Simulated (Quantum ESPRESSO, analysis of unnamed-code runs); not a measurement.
Records of electronic-structure calculations.

### MgO (Fm-3m):V_O, the line between charges +2/+1 (Quantum ESPRESSO)

The cell holds 53 atoms: 27 Mg and 26 O. Cell: a = 8.828 Å, b = 8.828 Å, c = 8.828 Å, α = 60.0°, β = 60.0°, γ = 60.0°. It derives from MgO. Nearest the centre at fractional (0.500, 0.500, 0.500): Mg46 at 2.18 Å, Mg34 at 2.18 Å, Mg28 at 2.18 Å, Mg44 at 2.18 Å, Mg50 at 2.18 Å, Mg32 at 2.19 Å, O24 at 2.92 Å, O39 at 2.92 Å. The cell carries charge +1.

| Item | Value |
| --- | --- |
| method | Quantum ESPRESSO plane-wave DFT, LDA, GBRV 1.5 LDA potentials; relaxation of all atoms of a defect supercell at fixed charge in a uniform background (and 2 further levels or steps) |
| program | Quantum ESPRESSO 7.5 and analysis of the unnamed code runs 0.2.0 |
| settings of one run | cutoff 612.256 eV, 221 bands, potential files O: o_lda_v1.2.uspp.F.UPF, Mg: mg_lda_v1.4.uspp.F.UPF, valence O: 6.0, Mg: 10.0 e, potential kinds O: us, Mg: us, LDA form PZ81 |
| cost | 10 runs, 15 min in all on 4 MPI ranks of Arm Neoverse V1, shared host (the runs of this entry) |
| notes | The cell carries charge +1 in a uniform background. These are differences at fixed charge from uncorrected cell energies; ions beyond the cell can’t answer, so in an ionic host they are too small. No level is placed here, since that needs the host’s edges and a correction. Limits: one start from small random displacements, which can miss a deeper distorted minimum; one cell of 53 atoms at the zone centre, images 8.8 Å apart; that one point can miss the host’s band edges, so a level near an edge may be bound by the sampling alone; LDA makes the gap too small and tends to spread out bound carriers. |
| ΔQ | 1.10 amu½ Å |
| relaxation energy of charge plus 2 | 0.54 eV |
| relaxation energy of charge plus 1 | 0.52 eV |
| Huang–Rhys factor of charge plus 1 | 8.7 |

The change of charge moves the atoms by ΔQ = 1.10 amu½ Å, and the cell's lattice takes up 0.54 eV (charge +2) and 0.52 eV (charge +1). From the minimum of charge +1 to that of charge +2 the largest moves are about 0.08 Å, by 6 Mg atoms, 2.2 Å from the defect's centre.

[Hosts, paths, dates, database ids (printed as entryN), source tags and the programs' standing remarks are cut or masked in the printed files.]
